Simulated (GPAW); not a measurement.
Records of electronic-structure calculations.

**A GW chain in GPAW: CuI (Cmcm)**

It takes space group Cmcm (No. 63, orthorhombic). Conventional cell: a = 7.466 Å, b = 7.422 Å, c = 4.307 Å, α = 90.00°, β = 90.00°, γ = 90.00°. Nearest to Cu lie 2 Cu at 2.46 Å and 3 I at 2.58 to 2.59 Å. Nearest to I lie 3 Cu at 2.58 to 2.59 Å. Farther neighbours and most contacts between anions are not listed.

- method: DFT, LDA, plane waves, PAW (and 1 further level or step)
- program: GPAW 26.7.0
- settings of one run: cutoff 600 eV, GPAW PAW setups 1.2.1 data release, 2×2×2 k-mesh, nbands 411
- cost: 3 runs, 2.3 min in all on 4 MPI ranks of Arm Neoverse V2, shared host (the runs of this entry)
- notes: The cell and positions are those that the Materials Project relaxed with its own functionals (PBE, PBE+U or r2SCAN), kept fixed. This is not the form that CuI usually takes at ambient conditions. Limits: no spin polarisation; no spin-orbit coupling. Bands and cutoff are finite, so the gap is not at the basis limit. The miss can reach some tenths of an eV and take either sign; the mesh is an error of its own. The 2×2×2 mesh is coarse for this cell, which bears on the long-range parts of exchange and screening. Mesh or cutoff lie under what a gap needs, so these runs test behaviour and cost; their gaps are not to be quoted.
- LDA gap: 0.87 eV, direct
- G0W0 gap on the mesh: 2.04 eV
- GW settings: 2×2×2 mesh, 186 bands, screening to 78 eV, Godby-Needs plasmon pole
- known limits: not at the basis limit; d shell near the gap, gap tends to lie low; no spin-orbit coupling; coarse k mesh

G0W0 moves the gap on the mesh from 0.87 eV to 2.04 eV (+1.17 eV), with Z of 0.75 and 0.80 at the edges. Only 1 of the mesh's irreducible points was corrected, so a valley elsewhere could overtake.

[Runs of the session that timed out or met a known fault of the program may be left out.]

[Hosts, paths, dates, database ids (printed as entryN), source tags and the programs' standing remarks are cut or masked in the printed files.]
